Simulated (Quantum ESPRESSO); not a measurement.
# P (Cmce): functionals and potentials for phonons, part 3 of 4

Wanted: the same phonon run on P (Cmce) at several levels.

Quantum ESPRESSO 7.5; DFT LDA, scalar-relativistic, plane waves, PseudoDojo norm-conserving pseudopotentials.

So far. Step 5 (Linear response at Γ): The acoustic modes at Γ come out as far as 0.6 cm⁻¹ from zero, where they should vanish, a small numerical error. Step 6 (Modes with the sum rule): The rule moves no optical mode by more than 0.1 cm⁻¹.

## (8) Ground state, PBE, PseudoDojo NC

Level of this step: DFT PBE, scalar-relativistic, plane waves, PseudoDojo norm-conserving pseudopotentials (Quantum ESPRESSO).

Input file scf.in:

```
 &control
    calculation='scf',
    prefix='x',
    outdir='./tmp',
    pseudo_dir='./pseudo',
    tprnfor=.true.,
    tstress=.true.,
 /
 &system
    ibrav=0,
    nat=4,
    ntyp=1,
    ecutwfc=44.0,
    occupations='smearing',
    smearing='mv',
    degauss=0.02,
 /
 &electrons
    conv_thr=1.0d-12,
    mixing_beta=0.7,
    electron_maxstep=100,
 /
ATOMIC_SPECIES
 P      30.9738  P.upf
CELL_PARAMETERS angstrom
     1.655102117   -5.638084301    0.000000000
     1.655102117    5.638084301    0.000000000
     0.000000000    0.000000000    4.558637007
ATOMIC_POSITIONS crystal
 P      0.905774813   0.094225187   0.086216916
 P      0.594225187   0.405774813   0.586216916
 P      0.094225187   0.905774813   0.913783084
 P      0.405774813   0.594225187   0.413783084
K_POINTS automatic
 12 12 10 0 0 0
```

On the command line:

```sh
$ OMP_NUM_THREADS=1 mpirun -n 4 pw.x -nk 4 -in scf.in > scf.out
```

Output:

```text
[banners, grids, parts of the stress and lines that vanish by symmetry left out]
[banner, memory and clock lines left out]
Program PWSCF v.7.5

[...]
kinetic-energy cutoff     =      44.0000  Ry
     charge density cutoff     =     176.0000  Ry
     scf convergence threshold =      1.0E-12
[...]
Exchange-correlation= PBE
                           (   1   4   3   4   0   0   0)
[...]
8 Sym. Ops., with inversion, found ( 4 have fractional translation)
[...]
number of k points=   258  Marzari-Vanderbilt smearing, width (Ry)=  0.0200
[...]
End of self-consistent calculation
[...]
the Fermi energy is     6.2623 ev
!    total energy              =     -55.39742673 Ry
[...]
convergence has been achieved in  11 iterations
[...]
atom    1 type  1   force =    -0.00000000    0.00000313   -0.00000049
     atom    2 type  1   force =    -0.00000000   -0.00000313   -0.00000049
     atom    3 type  1   force =    -0.00000000   -0.00000313    0.00000049
     atom    4 type  1   force =     0.00000000    0.00000313    0.00000049
     Total force =     0.000006     Total SCF correction =     0.000000
[...]
total   stress  (Ry/bohr**3)                   (kbar)     P=       -0.01
[...]
XML data file, charge density, pseudopotentials, collected wavefunctions
```

The job ended after 68 s (4 MPI ranks of Arm Neoverse V2, shared host; 4.5 min of CPU time).

Numbers from this step:

```yaml
pressure: -6.67e-4 GPa
```

## (9) Linear response at Γ, PBE, PseudoDojo NC

It starts from a fresh copy of the ground state of step 8.

Input file ph.in:

```
phonons
 &inputph
    prefix='x',
    outdir='./tmp',
    fildyn='g.dyn',
    tr2_ph=1.0d-18,
    alpha_mix(1)=0.4,
    nmix_ph=8,
 /
0.000000000000 0.000000000000 0.000000000000
```

On the command line:

```sh
$ OMP_NUM_THREADS=1 mpirun -n 4 ph.x -nk 4 -in ph.in > ph.out
```

Output:

```text
[banners, grids, parts of the stress and lines that vanish by symmetry left out]
[banner, memory and clock lines left out]
Program PHONON v.7.5

[...]
Exchange-correlation= PBE
                           (   1   4   3   4   0   0   0)
[...]
kinetic-energy cut-off    =      44.0000  Ry
     charge density cut-off    =     176.0000  Ry
     convergence threshold     =      1.0E-18
[...]
Exchange-correlation= PBE
                           (   1   4   3   4   0   0   0)
[...]
q = (   0.0000000   0.0000000   0.0000000 )
      9 Sym.Ops. (with q -> -q+G )
     G cutoff =  549.6852  (  22629 G-vectors)     FFT grid: ( 48, 48, 40)
     number of k points=   258  Marzari-Vanderbilt smearing, width (Ry)=  0.0200
[...]
Mode symmetry, D_2h (mmm)  point group:
[...]
Representation #   1 mode #   1
[...]
End of self-consistent calculation
     Convergence has been achieved
     Representation #   2 mode #   2
[...]
freq (    6) =       6.660404 [THz] =     222.167178 [cm-1]
     freq (    7) =      10.157982 [THz] =     338.833799 [cm-1]
     freq (    8) =      12.337330 [THz] =     411.529031 [cm-1]
     freq (    9) =      12.604869 [THz] =     420.453157 [cm-1]
     freq (   10) =      12.626477 [THz] =     421.173952 [cm-1]
     freq (   11) =      13.469112 [THz] =     449.281206 [cm-1]
     freq (   12) =      13.720167 [THz] =     457.655521 [cm-1]
[...]
Mode symmetry, D_2h (mmm)  point group:
     freq (   1-   1) =         -3.5  [cm-1]   --> B_3u            I
     freq (   2-   2) =         -0.9  [cm-1]   --> B_2u            I
     freq (   3-   3) =          6.4  [cm-1]   --> B_1u            I
     freq (   4-   4) =        132.9  [cm-1]   --> B_1u            I
     freq (   5-   5) =        186.2  [cm-1]   --> B_1g            R
     freq (   6-   6) =        222.2  [cm-1]   --> B_2g            R
     freq (   7-   7) =        338.8  [cm-1]   --> A_g             R
     freq (   8-   8) =        411.5  [cm-1]   --> A_u
     freq (   9-   9) =        420.5  [cm-1]   --> B_3g            R
     freq (  10-  10) =        421.2  [cm-1]   --> B_2g            R
     freq (  11-  11) =        449.3  [cm-1]   --> A_g             R
     freq (  12-  12) =        457.7  [cm-1]   --> B_3u            I
```

Elapsed: 25 min, on 4 MPI ranks.

This step gave:

```
largest acoustic frequency at the zone centre before the sum rule : 6.43 cm⁻¹
highest optical zone-centre mode (no LO-TO term)                  : 457.7 cm⁻¹
lowest optical zone-centre mode                                   : 132.8 cm⁻¹
```

The acoustic modes at Γ come out as far as 6.4 cm⁻¹ from zero, where they should vanish, a small numerical error.

## (10) Zone-centre analysis, PBE, PseudoDojo NC

Input file dynmat.in:

```
 &input
    fildyn='g.dyn',
    asr='crystal',
    fileig='dynmat.eig',
 /
```

On the command line:

```sh
$ dynmat.x -in dynmat.in > dynmat.out
```

Output:

```text
[banners, grids, parts of the stress and lines that vanish by symmetry left out]
[banner, memory and clock lines left out]
Program DYNMAT v.7.5

     Reading Dynamical Matrix from file g.dyn
     ...Force constants read
     ...epsilon and Z* not read (not found on file)
     Acoustic Sum Rule: || Z*(ASR) - Z*(orig)|| =    0.000000E+00
     Acoustic Sum Rule: ||dyn(ASR) - dyn(orig)||=    1.008647E-04
     A direction for q was not specified:TO-LO splitting will be absent

     Polarizability (A^3 units)
     multiply by 1.000000 for Clausius-Mossotti correction
         0.000000    0.000000    0.000000
         0.000000    0.000000    0.000000
         0.000000    0.000000    0.000000

     IR activities are in (D/A)^2/amu units

# mode   [cm-1]    [THz]      IR
    1     -0.00   -0.0000    0.0000
    2      0.00    0.0000    0.0000
[...]
11    449.28   13.4691    0.0000
   12    457.66   13.7202    0.0000

[end of the log left out, with the tail of the file of modes that dynmat.x writes under the same name]
```

Elapsed: 0.47 s, on 1 thread.

Unit eigenvectors of the mass-weighted matrix after the sum rule; no LO-TO term. Modes at Γ:

```
mode  frequency (cm⁻¹)
   1               0.0
   2               0.0
   3               0.0
   4             132.8
   5             186.2
   6             222.2
   7             338.8
   8             411.5
   9             420.4
  10             421.2
  11             449.3
  12             457.7
```

Displacements in mode 4 (132.8 cm⁻¹), the largest set to 1:
```
P1   0.00  1.00  0.00
P2   0.00 -1.00  0.00
P3   0.00  1.00  0.00
P4   0.00 -1.00  0.00
```

Displacements in mode 12 (457.7 cm⁻¹), the largest set to 1:
```
P1   0.00  0.00  1.00
P2   0.00  0.00 -1.00
P3   0.00  0.00  1.00
P4   0.00  0.00 -1.00
```

With PBE and PseudoDojo NC the highest optical mode lies at 458 cm⁻¹, +0.2 % from the first level, in a cell 22.9 % larger.

## (11) Check by a frozen phonon, PBE, PseudoDojo NC

The atoms are moved along one mode, by 0.015 Å at most in any Cartesian component, and the restoring forces give its frequency without the response code: a check of the response kernel of this functional.

Input file frozen.in:

```
 &control
    calculation='scf',
    prefix='x',
    outdir='./tmp',
    pseudo_dir='./pseudo',
    tprnfor=.true.,
 /
 &system
    ibrav=0,
    nat=4,
    ntyp=1,
    ecutwfc=44.0,
    occupations='smearing',
    smearing='mv',
    degauss=0.02,
 /
 &electrons
    conv_thr=1.0d-11,
    mixing_beta=0.7,
    electron_maxstep=100,
 /
ATOMIC_SPECIES
 P      30.9738  P.upf
CELL_PARAMETERS angstrom
     1.655102117   -5.638084301    0.000000000
     1.655102117    5.638084301    0.000000000
     0.000000000    0.000000000    4.558637007
ATOMIC_POSITIONS crystal
 P      0.905774813   0.094225187   0.089507373
 P      0.594225187   0.405774813   0.582926459
 P      0.094225187   0.905774813   0.917073541
 P      0.405774813   0.594225187   0.410492627
K_POINTS automatic
 12 12 10 0 0 0
```

On the command line:

```sh
$ OMP_NUM_THREADS=1 mpirun -n 4 pw.x -nk 4 -in frozen.in > frozen.out
```

Output:

```text
[banner, memory and clock lines left out]
Program PWSCF v.7.5

     Message from routine setup:
     using ibrav=0 with symmetry is DISCOURAGED, use correct ibrav instead

     G-vector sticks info

     bravais-lattice index     =            0
     lattice parameter (alat)  =      11.1040  a.u.
     unit-cell volume          =     574.1402 (a.u.)^3
     number of atoms/cell      =            4
     number of atomic types    =            1
     number of electrons       =        20.00
     number of Kohn-Sham states=           14
     kinetic-energy cutoff     =      44.0000  Ry
     charge density cutoff     =     176.0000  Ry
     scf convergence threshold =      1.0E-11
     mixing beta               =       0.7000
     number of iterations used =            8  plain     mixing
     Exchange-correlation= PBE
                           (   1   4   3   4   0   0   0)

     celldm(1)=  11.104028  celldm(2)=   0.000000  celldm(3)=   0.000000
     celldm(4)=   0.000000  celldm(5)=   0.000000  celldm(6)=   0.000000

     crystal axes: (cart. coord. in units of alat)
               a(1) = (   0.281672  -0.959511   0.000000 )
               a(2) = (   0.281672   0.959511   0.000000 )
               a(3) = (   0.000000   0.000000   0.775806 )

     reciprocal axes: (cart. coord. in units 2 pi/alat)
               b(1) = (  1.775117 -0.521099  0.000000 )
               b(2) = (  1.775117  0.521099 -0.000000 )
               b(3) = ( -0.000000  0.000000  1.288981 )

     PseudoPot. # 1 for P  read from file:
     ./pseudo/P.upf
     Pseudo is Norm-conserving + core correction, Zval =  5.0
     Using radial grid of 1298 points,  6 beta functions with:
                l(1) =   0
                l(2) =   0
                l(3) =   1
                l(4) =   1
                l(5) =   2
                l(6) =   2

     atomic species   valence    mass     pseudopotential
     P                 5.00    30.97380     P ( 1.00)

      4 Sym. Ops. (no inversion) found ( 2 have fractional translation)

   Cartesian axes

     site n.     atom                  positions (alat units)
         1        P      tau(   1) = (   0.2816716  -0.7786907   0.0694404  )
         2        P      tau(   2) = (   0.2816716  -0.1808202   0.4522381  )
         3        P      tau(   3) = (   0.2816716   0.7786907   0.7114715  )
         4        P      tau(   4) = (   0.2816716   0.1808202   0.3184628  )

     number of k points=   258  Marzari-Vanderbilt smearing, width (Ry)=  0.0200

     Number of k-points >= 100: set verbosity='high' to print them.

     Dense  grid:    22629 G-vectors     FFT dimensions: (  48,  48,  40)

     Initial potential from superposition of free atoms

     starting charge      19.9994, renormalised to      20.0000
     Starting wfcs are   16 randomized atomic wfcs

     per-process dynamical memory:    63.4 Mb

     Self-consistent Calculation

     iteration #  1     ecut=    44.00 Ry     beta= 0.70
     Davidson diagonalization with overlap
     ethr =  1.00E-02,  avg # of iterations =  3.7

     Threshold (ethr) on eigenvalues was too large:
     Diagonalizing with lowered threshold

     Davidson diagonalization with overlap
     ethr =  2.77E-04,  avg # of iterations =  4.1

     total energy              =     -55.39408166 Ry
     estimated scf accuracy    <       0.05799880 Ry

     iteration #  2     ecut=    44.00 Ry     beta= 0.70
     Davidson diagonalization with overlap
     ethr =  2.90E-04,  avg # of iterations =  1.0

     total energy              =     -55.39625000 Ry
     estimated scf accuracy    <       0.00324212 Ry

     iteration #  3     ecut=    44.00 Ry     beta= 0.70
     Davidson diagonalization with overlap
     c_bands:  1 eigenvalues not converged
     ethr =  1.62E-05,  avg # of iterations =  6.2

     total energy              =     -55.39654420 Ry
     estimated scf accuracy    <       0.00015789 Ry

     iteration #  4     ecut=    44.00 Ry     beta= 0.70
     Davidson diagonalization with overlap
     ethr =  7.89E-07,  avg # of iterations =  4.9

     total energy              =     -55.39660915 Ry
     estimated scf accuracy    <       0.00013382 Ry

     iteration #  5     ecut=    44.00 Ry     beta= 0.70
     Davidson diagonalization with overlap
     ethr =  6.69E-07,  avg # of iterations =  2.0

     total energy              =     -55.39663676 Ry
     estimated scf accuracy    <       0.00000085 Ry

     iteration #  6     ecut=    44.00 Ry     beta= 0.70
     Davidson diagonalization with overlap
     ethr =  4.23E-09,  avg # of iterations =  5.0

     total energy              =     -55.39663776 Ry
     estimated scf accuracy    <       0.00000063 Ry

     iteration #  7     ecut=    44.00 Ry     beta= 0.70
     Davidson diagonalization with overlap
     ethr =  3.15E-09,  avg # of iterations =  2.0

     total energy              =     -55.39663782 Ry
     estimated scf accuracy    <       0.00000006 Ry

     iteration #  8     ecut=    44.00 Ry     beta= 0.70
     Davidson diagonalization with overlap
     ethr =  2.91E-10,  avg # of iterations =  3.6

     total energy              =     -55.39663784 Ry
     estimated scf accuracy    <       0.00000001 Ry

     iteration #  9     ecut=    44.00 Ry     beta= 0.70
     Davidson diagonalization with overlap
     ethr =  5.67E-11,  avg # of iterations =  2.0

     total energy              =     -55.39663784 Ry
     estimated scf accuracy    <          1.1E-09 Ry

     iteration # 10     ecut=    44.00 Ry     beta= 0.70
     Davidson diagonalization with overlap
     ethr =  5.42E-12,  avg # of iterations =  3.7

     End of self-consistent calculation

     Number of k-points >= 100: set verbosity='high' to print the bands.

     the Fermi energy is     6.2608 ev

!    total energy              =     -55.39663784 Ry
     estimated scf accuracy    <          4.3E-12 Ry
     smearing contrib. (-TS)   =       0.00017030 Ry
     internal energy E=F+TS    =     -55.39680814 Ry

     The total energy is F=E-TS. E is the sum of the following terms:
     one-electron contribution =       1.30385093 Ry
     hartree contribution      =       7.95598533 Ry
     xc contribution           =     -16.32620000 Ry
     ewald contribution        =     -48.33044439 Ry

     convergence has been achieved in  10 iterations

     Forces acting on atoms (cartesian axes, Ry/au):

     atom    1 type  1   force =    -0.00000000   -0.00002599   -0.01427899
     atom    2 type  1   force =    -0.00000000    0.00002599    0.01354688
     atom    3 type  1   force =     0.00000000    0.00002599   -0.01354688
     atom    4 type  1   force =     0.00000000   -0.00002599    0.01427899

     Total force =     0.027836     Total SCF correction =     0.000002

     XML data file, charge density, pseudopotentials, collected wavefunctions
```

The job ended after 60 s (4 MPI ranks; 4 min of CPU time).

Numbers from this step:

| Item | Value |
| --- | --- |
| frequency from the forces | 457.6 cm⁻¹ |
| frequency from linear response | 457.7 cm⁻¹ |

The forces give 457.6 cm⁻¹ against 457.7 cm⁻¹ from linear response after the sum rule.

[end of part 3 of 4]

[Host names and launcher messages were left out of these logs when they were recorded.]

[Logs are printed without paths, hosts, clocks, repeated set-up lines and the standing remarks that a program may print on its own settings, such as how far it seeks lower states.]

[Hosts, paths, dates, database ids (printed as entryN), source tags and the programs' standing remarks are cut or masked in the printed files.]
